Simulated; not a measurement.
**How many bands does the GW gap of PdS2 (layers cut from the bulk crystal) need?**

How do accuracy and time trade against each other in G0W0 on PdS2 (layers cut from the bulk crystal)?

Program: an electronic-structure code. Level of theory: G0W0 on PBEsol, plane waves, PAW. Results are calculated unless marked as measured.

**1. Set-up**

The cell holds 12 atoms: 8 S and 4 Pd. Cell: a = 5.396 Å, b = 5.486 Å, c = 32.800 Å, α = 90.0°, β = 90.0°, γ = 90.0°. It derives from PdS2. Regions: layer 1, 6 atoms (4 S and 2 Pd); layer 2, 6 atoms (4 S and 2 Pd). Vacuum lies along c.

The structure was relaxed with PBEsol-D3(BJ). The runs that relaxed it are not among those shown. The default PAW set here is soft_2. Its files were made with PBE. The Coulomb interaction is cut off across the vacuum.

**2. 326 empty bands, screening to 28 eV**

Now the one-shot GW correction: screening in the RPA, then the self-energy of the levels asked for.

File input.yaml:

```yaml
crystal:
  lattice:
    - [5.3959831651, 0.0, 0.0]
    - [0.0, 5.4861408946, 0.0]
    - [0.0, 0.0, 32.8]
  atoms:
    - { symbol: S, position: [0.3947201669, 0.8880918324, 0.4267730132] }
    - { symbol: S, position: [0.1052798331, 0.3880918324, 0.4267730132] }
    - { symbol: Pd, position: [0.4953912482, 0.5017520387, 0.4485558167] }
    - { symbol: Pd, position: [0.0046087518, 0.0017520387, 0.4485558167] }
    - { symbol: S, position: [0.6043545363, 0.1101561289, 0.4655518103] }
    - { symbol: S, position: [0.8956454637, 0.6101561289, 0.4655518103] }
    - { symbol: S, position: [0.1043545363, 0.1101561289, 0.5344481897] }
    - { symbol: S, position: [0.3956454637, 0.6101561289, 0.5344481897] }
    - { symbol: Pd, position: [0.5046087518, 0.0017520387, 0.5514441833] }
    - { symbol: Pd, position: [-0.0046087518, 0.5017520387, 0.5514441833] }
    - { symbol: S, position: [0.6052798331, 0.3880918324, 0.5732269868] }
    - { symbol: S, position: [0.8947201669, 0.8880918324, 0.5732269868] }
  periodic: [true, true, false]
kpoints:
  mp_grid: { grid: [2, 2, 1] }
hamiltonian:
  xc: pbesol
scf:
  occupations: { method: fixed }
gw:
  n_empty_bands: 326
  ecut_chi: 28
  qp_bands: [v4, c4]
  qp_kpoints: band_edges
  screening: { model: contour_deformation }
```

Launch:

```
$ dft run input.yaml --threads 4 --pin off --max-ram 17510MiB --backend cpu --events-out ev --progress --plain --runs-dir out
```

Numbers of over 12 decimals in the logs are rounded to 6 here.

Output:

```text
Engine: dft, aarch64-unknown-linux-gnu
Pseudopotentials: kind: paw
Pseudopotential: S, paw, valence charge 6, recommended cutoff 420 eV (normal), S.paw
Pseudopotential: Pd, paw, valence charge 18, recommended cutoff 420 eV (normal), Pd.paw
Functional definition: PBEsol
  exchange = pbesol_x
  correlation = pbesol_c
Crystal: 12 atoms, lattice volume = 970.982 Å³
Basis set: ecut = 420 eV, 18917 PW (Γ)
Bands: 72, of which v1, the nominal top of the filled ones, is band 60 counted from 1 (59 counted from 0)
Symmetry: 4 space group operations
Space group: Pca21 (ITA 29), of the structure as read, at distance tolerance 9.9e-5 Å
k-points: 4
Non-local potential: S, projectors of the file, l = 0: 2, l = 1: 2, l = 2: 2
Non-local potential: Pd, projectors of the file, l = 0: 2, l = 1: 2, l = 2: 2, l = 3: 1
PAW form: soft (Blöchl's): semilocal exchange-correlation on the pseudo side does not see the compensation charge
PAW frozen core: S, regenerated for the run's functional, and the local potential with it (the file was generated under x = pbe(κ = 0.804, μ = 0.219515), c = pbe(β = 0.066725))
PAW frozen core: Pd, regenerated for the run's functional, and the local potential with it (the file was generated under x = pbe(κ = 0.804, μ = 0.219515), c = pbe(β = 0.066725))
PAW one-centre angular grid: S, 110 points (default); XC on 64 Gauss nodes
PAW one-centre angular grid: Pd, 590 points (default); XC on 64 Gauss nodes
Initial density: superposition of atomic densities (neutral atoms: chi_scale 0, normalization atom), corrected by the library's trained network
Initial wavefunctions: pseudopotential atomic-orbital guess
Functional: x = pbesol(κ = 0.804, μ = 0.123457), c = pbesol(β = 0.046)
SCF iter   1: F=—  HF=-34709.177928 eV  |F-HF|=—  |Δ(HF+E_count)|=         —  Δρ=4.60e-3  dr2=1.91e-1  ethr=1.77e-3  ⟨swp⟩=7.5  Hψ=1563  notcnv=0  defer=36
preconditioner: auto → Resta (q_TF=auto, 1.926 Å⁻¹)  ε∞=2.7  [insulator: Δε(μ)=0.718 eV  Ē_g=8.548 eV  n_scr=132 (ndim 8)  ℏωp=11.2 eV  f_vac=0.752  ε∞_Penn≈2.7  vacuum switching on, ρ_ref=5.3e-3 e/Å³]
SCF iter   2: F=—  HF=-34709.145608 eV  |F-HF|=—  |Δ(HF+E_count)|=   3.23e-2  Δρ=2.31e-3  dr2=6.11e-2  ethr=1.59e-4  ⟨swp⟩=3.5  Hψ=741  notcnv=0  defer=38
SCF iter   3: F=—  HF=-34709.135481 eV  |F-HF|=—  |Δ(HF+E_count)|=   1.01e-2  Δρ=1.17e-3  dr2=1.01e-2  ethr=5.09e-5  ⟨swp⟩=2.5  Hψ=528  notcnv=0  defer=38
SCF iter   4: F=—  HF=-34709.134593 eV  |F-HF|=—  |Δ(HF+E_count)|=   8.88e-4  Δρ=5.11e-4  dr2=2.25e-3  ethr=8.40e-6  ⟨swp⟩=3.5  Hψ=524  notcnv=0  defer=38
SCF iter   5: F=—  HF=-34709.134396 eV  |F-HF|=—  |Δ(HF+E_count)|=   1.97e-4  Δρ=1.49e-4  dr2=2.24e-4  ethr=1.87e-6  ⟨swp⟩=3.0  Hψ=538  notcnv=0  defer=38
SCF iter   6: F=—  HF=-34709.134420 eV  |F-HF|=—  |Δ(HF+E_count)|=   2.45e-5  Δρ=3.74e-5  dr2=9.34e-6  ethr=1.87e-7  ⟨swp⟩=3.0  Hψ=608  notcnv=0  defer=38
SCF iter   7: F=—  HF=-34709.134425 eV  |F-HF|=—  |Δ(HF+E_count)|=   4.41e-6  Δρ=1.05e-5  dr2=1.47e-6  ethr=7.78e-9  ⟨swp⟩=4.2  Hψ=760  notcnv=0  defer=36
SCF iter   8: F=—  HF=-34709.134425 eV  |F-HF|=—  |Δ(HF+E_count)|=   5.23e-7  Δρ=3.17e-6  dr2=1.02e-7  ethr=1.23e-9  ⟨swp⟩=2.0  Hψ=390  notcnv=0  defer=36
SCF iter   9: F=-34709.134425 eV  HF=-34709.134425 eV  |F-HF|=3.74e-9  |Δ(HF+E_count)|=   6.43e-8  Δρ=5.26e-7  dr2=3.48e-9  ethr=8.33e-11  ⟨swp⟩=27.0  Hψ=1698  notcnv=0
SCF 1 converged in 9 iterations: F = -34709.134425 eV  dr2 = 3.48e-9
  greatest PAW one-centre occupation: 0.999 electrons in one spin orbital (limit 2), on the Pd atom at site 9 (counted from 0), in its partial waves of l = 0
NSCF: frozen V_eff on 4 k-points
G₀W₀ screening: q 1/4
[... further progress lines ...]
SCF converged after 9 iterations
Free energy (F): -34709.134425 eV
Harris-Foulkes:  -34709.134425 eV  (|F-HF|=3.74e-9)
Internal energy: -34709.134425 eV  (E = F + TS)
E sigma→0 (E₀):  -34709.134425 eV
Fermi energy:    -5.120054 eV
--- Per-component energies (eV) ---
  E_band       = -3006.045751
  E_kinetic    = 2912.499164
  E_local      = -280386.519517  (includes V_loc(G=0)·N_el)
  E_nonlocal   = 1105.522591
  E_hartree    = 138132.241980
  E_xc         = -1440.035714
  E_vxc        = -1544.124682  (∫ρ·V_xc dr)
  E_paw        = -19412.207532  (= ΣΔE_a)
  E_vpaw       = -1357.921754  (= ΣTr[D̂ρ^β])
  E_aug_tail   = 0.000802  (compensation charges beyond the density's cutoff)
  E_ewald      = 124377.658110
  E_core_change = 1.705691  (= ΣΔE_core)
  E_smearing   = -0.000000  (= −TS)
  E_closure    = -0.000000  (closes the sum)
  Σ components = -34709.134425   (vs F -34709.134425, Δ=0.00e0)
--- Band table (eV) ---
  k-point 0: bands = [... 56 lower, -6.4496, -6.1057, -6.0521, -5.1201, -3.7245, -3.7089, -3.4958, -3.1235, ... 8 higher]
  k-point 1: bands = [... 56 lower, -5.8962, -5.8962, -5.7451, -5.7451, -3.9373, -3.9373, -3.9176, -3.9176, ... 8 higher]
  k-point 2: bands = [... 56 lower, -5.8467, -5.8467, -5.5790, -5.5790, -4.1131, -4.1131, -4.0110, -4.0110, ... 8 higher]
  k-point 3: bands = [... 56 lower, -6.1224, -6.1224, -6.1224, -6.1224, -4.4825, -4.4825, -4.4825, -4.4825, ... 8 higher]
  ° read free of the cell's end (the report's vacuum.weakly_bound_levels)
--- G₀W₀: contour deformation, 7 samples at zero and on the imaginary axis and 1 off it, 4 q-points, 326 empty bands' worth ---
  eigenvalues of the whole cell's RPA ε∞ on this k-mesh (on a slab, of 1 + 4πα/V) = 1.1855, 5.5153, 6.2002; static W/v taken at q = 0 is 0.371312
  bands read: the sum over 386 bands ends inside a degenerate multiplet in 1 slot, whose members it reads at an even weight; the widest, k=3: bands 385 to 388 (counted from 1) at 2/4 each
  gw.qp_kpoints: band_edges: 4 of 4 stored k-points solved, in 1 pass; an edge of the gap read off the rows below is read off those points alone
    ik  band        ε_KS         Σx   Σc(E_QP)       V_xc       Z   E_QP_lin       E_QP  E_QP is
     0    57     -6.4496   -25.6458     3.9479   -21.8901  0.6692    -6.2595    -6.2574  root
     0    58     -6.1057   -26.2637     3.7063   -22.8137  0.6854    -5.8525    -5.8494  root
     0    59     -6.0521   -27.0868     3.7699   -23.6006  0.6843    -5.7723    -5.7684  root
     0    60     -5.1201   -23.3665     3.1422   -20.4959  0.7020    -4.8513    -4.8485  root
     0    61     -3.7245   -17.3149    -2.6976   -20.8916  0.7009    -2.7871    -2.8455  root
     0    62     -3.7089   -18.9484    -2.4573   -22.2899  0.6982    -2.7697    -2.8248  root
     0    63     -3.4958    -9.8189    -4.0088   -14.7351  0.7011    -2.5380    -2.5884  root
     0    64     -3.1235   -11.3094    -3.7201   -15.8874  0.7055    -2.2213    -2.2657  root
     1    57     -5.8962   -23.8691     3.3402   -20.7857  0.6902    -5.6419    -5.6394  root
     1    58     -5.8962   -23.8691     3.3402   -20.7857  0.6902    -5.6419    -5.6394  root
     1    59     -5.7451   -22.4195     3.1134   -19.5521  0.7012    -5.5015    -5.4990  root
     1    60     -5.7451   -22.4195     3.1134   -19.5521  0.7012    -5.5015    -5.4990  root
     1    61     -3.9373   -16.1693    -3.0117   -20.1436  0.6984    -2.9206    -2.9748  root
     1    62     -3.9373   -16.1693    -3.0117   -20.1436  0.6984    -2.9206    -2.9748  root
     1    63     -3.9176   -17.3819    -2.9149   -21.2943  0.6963    -2.8632    -2.9201  root
     1    64     -3.9176   -17.3819    -2.9149   -21.2943  0.6963    -2.8632    -2.9201  root
     2    57     -5.8467   -23.7449     3.3515   -20.6279  0.6926    -5.6143    -5.6120  root
     2    58     -5.8467   -23.7449     3.3515   -20.6279  0.6926    -5.6143    -5.6120  root
     2    59     -5.5790   -23.5533     3.1936   -20.6370  0.7002    -5.3047    -5.3017  root
     2    60     -5.5790   -23.5533     3.1936   -20.6370  0.7002    -5.3047    -5.3017  root
     2    61     -4.1131   -15.9366    -2.9750   -19.8736  0.7025    -3.0948    -3.1512  root
     2    62     -4.1131   -15.9366    -2.9750   -19.8736  0.7025    -3.0948    -3.1512  root
     2    63     -4.0110   -15.6220    -2.8971   -19.4488  0.7010    -3.0306    -3.0813  root
     2    64     -4.0110   -15.6220    -2.8971   -19.4488  0.7010    -3.0306    -3.0813  root
     3    57     -6.1224   -22.7372     3.3865   -19.5618  0.6858    -5.9139    -5.9113  root
     3    58     -6.1224   -22.7372     3.3865   -19.5618  0.6858    -5.9139    -5.9113  root
     3    59     -6.1224   -22.7372     3.3865   -19.5618  0.6858    -5.9139    -5.9113  root
     3    60     -6.1224   -22.7372     3.3865   -19.5618  0.6858    -5.9139    -5.9113  root
     3    61     -4.4825   -19.6525    -2.6788   -23.4071  0.7005    -3.3293    -3.4065  root
     3    62     -4.4825   -19.6525    -2.6788   -23.4071  0.7005    -3.3293    -3.4065  root
     3    63     -4.4825   -19.6525    -2.6788   -23.4071  0.7005    -3.3293    -3.4065  root
     3    64     -4.4825   -19.6525    -2.6788   -23.4071  0.7005    -3.3293    -3.4065  root
```

Elapsed: 2 min, on 4 threads of Arm Neoverse V1, shared host; peak memory 4.5 GiB.

This step gave:

- bands summed: 386
- plane waves in the screening matrix: 353
- q-points in the mesh: 4
- G0W0 gap on the mesh: 1.442 eV
- k of the valence top: 0, 0, 0
- k of the conduction bottom: -0.5, -0.5, 0
- starting gap on the mesh: 0.6376 eV
- Z at the valence top: 0.7020
- Z at the conduction bottom: 0.7005
- least direct G0W0 gap on the computed points: 2.003 eV

The gap on the mesh goes from 0.64 eV to 1.44 eV, a correction of +0.80 eV. Between the two edge states, bare exchange in place of the xc potential would open the gap by 6.63 eV, and correlation takes back 5.82 eV.

**3. 779 empty bands, screening to 50 eV**

Bands and screening cutoff are moved together, since each hides the error of the other.

input.yaml, as its differences from that of step 2:

```diff
@@ -25,5 +25,6 @@
   occupations: { method: fixed }
+  convergence: { dr2_threshold: 1.0e-10 }
 gw:
-  n_empty_bands: 326
-  ecut_chi: 28
+  n_empty_bands: 779
+  ecut_chi: 50.0
   qp_bands: [v4, c4]
```

Output:

```text
[...]
Crystal: 12 atoms, lattice volume = 970.982 Å³
Basis set: ecut = 420 eV, 18917 PW (Γ)
Bands: 72, of which v1, the nominal top of the filled ones, is band 60 counted from 1 (59 counted from 0)
[... 1 set-up line as in the run before ...]
[...]
k-points: 4
[...]
SCF iter   1: F=—  HF=-34709.177928 eV  |F-HF|=—  |Δ(HF+E_count)|=         —  Δρ=4.60e-3  dr2=1.91e-1  ethr=1.77e-3  ⟨swp⟩=7.5  Hψ=1563  notcnv=0  defer=36
[...]
SCF iter  11: F=-34709.134425 eV  HF=-34709.134425 eV  |F-HF|=5.53e-10  |Δ(HF+E_count)|=  4.95e-10  Δρ=5.60e-8  dr2=3.07e-11  ethr=1.00e-12  ⟨swp⟩=28.0  Hψ=1768  notcnv=0
SCF 1 converged in 11 iterations: F = -34709.134425 eV  dr2 = 3.07e-11
[...]
NSCF: frozen V_eff on 4 k-points
G₀W₀ screening: q 1/4
[... further progress lines ...]
SCF converged after 11 iterations
Free energy (F): -34709.134425 eV
[...]
Internal energy: -34709.134425 eV  (E = F + TS)
E sigma→0 (E₀):  -34709.134425 eV
Fermi energy:    -5.120138 eV
[...]
--- Band table (eV) ---
  k-point 0: bands = [... 56 lower, -6.4497, -6.1057, -6.0521, -5.1201, -3.7246, -3.7090, -3.4959, -3.1236, ... 8 higher]
  k-point 1: bands = [... 56 lower, -5.8963, -5.8963, -5.7452, -5.7452, -3.9374, -3.9374, -3.9177, -3.9177, ... 8 higher]
  k-point 2: bands = [... 56 lower, -5.8468, -5.8468, -5.5791, -5.5791, -4.1132, -4.1132, -4.0111, -4.0111, ... 8 higher]
  k-point 3: bands = [... 56 lower, -6.1225, -6.1225, -6.1225, -6.1225, -4.4825, -4.4825, -4.4825, -4.4825, ... 8 higher]
  ° read free of the cell's end (the report's vacuum.weakly_bound_levels)
[...]
0    57     -6.4497   -25.6458     3.8456   -21.8901  0.6615    -6.3604    -6.3598  root
     0    58     -6.1057   -26.2637     3.5825   -22.8137  0.6795    -5.9741    -5.9733  root
     0    59     -6.0521   -27.0868     3.6481   -23.6006  0.6781    -5.8916    -5.8903  root
     0    60     -5.1201   -23.3665     2.9837   -20.4959  0.6948    -5.0076    -5.0071  root
     0    61     -3.7246   -17.3150    -2.8670   -20.8916  0.6958    -2.9757    -3.0150  root
     0    62     -3.7090   -18.9484    -2.6198   -22.2899  0.6934    -2.9488    -2.9873  root
     0    63     -3.4959    -9.8189    -4.2118   -14.7351  0.6969    -2.7633    -2.7915  root
     0    64     -3.1236   -11.3094    -3.8985   -15.8874  0.7016    -2.4199    -2.4441  root
[...]
3    61     -4.4825   -19.6525    -2.8772   -23.4071  0.6926    -3.5606    -3.6051  root
     3    62     -4.4825   -19.6525    -2.8772   -23.4071  0.6926    -3.5606    -3.6051  root
     3    63     -4.4825   -19.6525    -2.8772   -23.4071  0.6926    -3.5606    -3.6051  root
     3    64     -4.4825   -19.6525    -2.8772   -23.4071  0.6926    -3.5606    -3.6051  root
```

The job ended after 7.7 min (4 threads; peak memory 12 GiB).

Numbers from this step:

```
bands summed                                 : 839
plane waves in the screening matrix          : 753
q-points in the mesh                         : 4
G0W0 gap on the mesh                         : 1.402 eV
k of the valence top                         : 0, 0, 0
k of the conduction bottom                   : -0.5, -0.5, 0
starting gap on the mesh                     : 0.6376 eV
Z at the valence top                         : 0.6948
Z at the conduction bottom                   : 0.6926
least direct G0W0 gap on the computed points : 1.992 eV
```

Against the run with 2×2×1 mesh, 326 empty bands, screening to 28 eV, the gap moves by −0.04 eV.

**4. Convergence and cost**

Times are wall times on 4 threads of Arm Neoverse V1, shared host, good to a factor of about two.

| mesh | files | frequency | bands summed | cutoff (eV) | start (eV) | G0W0 (eV) | time | host memory (GiB) |
| --- | --- | --- | --- | --- | --- | --- | --- | --- |
| 2×2×1 | default PAW | contour deformation | 386 | 28 | 0.638 | 1.442 | 2 min | 4.5 |
| 2×2×1 | default PAW | contour deformation | 839 | 50 | 0.638 | 1.402 | 7.7 min | 12 |

The parts of the quasiparticle energy at the two band edges (eV; QP = start + Σx + Σc − Vxc):

| run | edge | start | Σx | Σc | Vxc | Z | QP |
| --- | --- | --- | --- | --- | --- | --- | --- |
| 386 bands | valence top | -5.12 | -23.37 | 3.14 | -20.50 | 0.70 | -4.85 |
| 386 bands | conduction bottom | -4.48 | -19.65 | -2.68 | -23.41 | 0.70 | -3.41 |
| 839 bands | valence top | -5.12 | -23.37 | 2.98 | -20.50 | 0.69 | -5.01 |
| 839 bands | conduction bottom | -4.48 | -19.65 | -2.88 | -23.41 | 0.69 | -3.61 |

**5. Summary of results**

- 386 bands, 28 eV: 1.442 eV
- 839 bands, 50 eV: 1.402 eV
- estimated limit in bands and cutoff: 1.37 eV
- mesh and start: 2×2×1, PBEsol

A line in one over the bands through the two rungs gives 1.37 eV, −0.03 eV from the top rung; with two points alone it is an unchecked estimate. The rungs stand 0.07 eV (386 bands) and 0.03 eV (839 bands) from it. From 386 to 839 bands the gap moves by −0.04 eV while the time grows 3.9-fold. Σc changes by −0.16 eV at the valence top and −0.20 eV at the conduction bottom, so the levels themselves move more than the gap between them. Mesh or cutoff lie under what a gap needs, so these runs test behaviour and cost; their gaps are not to be quoted. The mesh in the plane is coarse for a sheet; gap and any exciton binding can still move on denser ones. The runs have no spin polarisation. For a closed low-spin shell that is the natural state; where a d or f shell is open it is a constraint, and the gap is then not the crystal's own. With d states at the gap, one-shot GW leans hard on its start. The many-body steps are scalar-relativistic: spin-orbit coupling is not in them.

[Paths, hosts, dates, memory and timing lines, banners, echoed tables and standing remarks are left out of the program output.]

[Logs are printed without paths, hosts, clocks, repeated set-up lines and the standing remarks that a program may print on its own settings, such as how far it seeks lower states.]

[Runs of the session that timed out or met a known fault of the program may be left out.]

[Cells called generated may have been cut or substituted from an entry of the Crystallography Open Database or the Materials Project.]

[Hosts, paths, dates, database ids (printed as entryN), source tags and the programs' standing remarks are cut or masked in the printed files.]
